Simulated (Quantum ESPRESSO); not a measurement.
Entries from a set of simulations; values are calculated unless marked as measured.

## SrO (Fm-3m): converging a phonon run

It takes space group Fm-3m (No. 225, cubic). Conventional cell: a = 5.066 Å, b = 5.066 Å, c = 5.066 Å, α = 90.00°, β = 90.00°, γ = 90.00°. Nearest to Sr lie 6 O at 2.53 Å. Nearest to O lie 6 Sr at 2.53 Å. Farther neighbours and most contacts between anions are not listed.

```yaml
method: DFT LDA, scalar-relativistic, plane waves, GBRV ultrasoft pseudopotentials
program: Quantum ESPRESSO 7.5
settings_of_one_run: cutoff 36 Ry, 8×8×8 k-mesh, fixed occupations, response threshold 1.00e-18, q point (0.5, 0, 0.5), SCF threshold 1.00e-12 Ry
cost: 56 runs, 19 min in all on 4 MPI ranks of Arm Neoverse V2, shared host (the runs of this entry)
notes: The database entry behind the starting cell differs from later determinations by our own check (about 0.5 % short). Loose values of k divisions turn the lowest mode imaginary, an artefact that vanishes at the tightest setting. These are harmonic frequencies at zero temperature: anharmonic shifts and linewidths and thermal expansion are left out.
space_group_after_relaxation: Fm-3m
volume_per_atom: 16.2 Å³
gap_on_the_k_mesh: 3.13 eV
shift_between_the_two_tightest_values_of_ecutwfc: 0.28 cm⁻¹
shift_between_the_two_tightest_values_of_k_divisions: 0.010 cm⁻¹
shift_between_the_two_tightest_values_of_ecutrho_ecutwfc: 0.080 cm⁻¹
shift_between_the_two_tightest_values_of_conv_thr: 0.40 cm⁻¹
shift_between_the_two_tightest_values_of_tr2_ph: 0.0100 cm⁻¹
cheapest_settings_within_5_cm_minus1_each: 29 Ry, 4×4×4 k-points, tr2_ph 1e-12
```

The cheapest settings that hold 1 cm⁻¹ one at a time miss the base run by 0.7 cm⁻¹ when run together (acoustic modes at Γ apart), at 25 % of its CPU time. The cheapest settings that hold 5 cm⁻¹ one at a time miss the base run by 9.3 cm⁻¹ when run together (acoustic modes at Γ apart), at 13 % of its CPU time.

[Host names and launcher messages were left out of these logs when they were recorded.]

[Logs are printed without paths, hosts, clocks, repeated set-up lines and the standing remarks that a program may print on its own settings, such as how far it seeks lower states.]

[Hosts, paths, dates, database ids (printed as entryN), source tags and the programs' standing remarks are cut or masked in the printed files.]
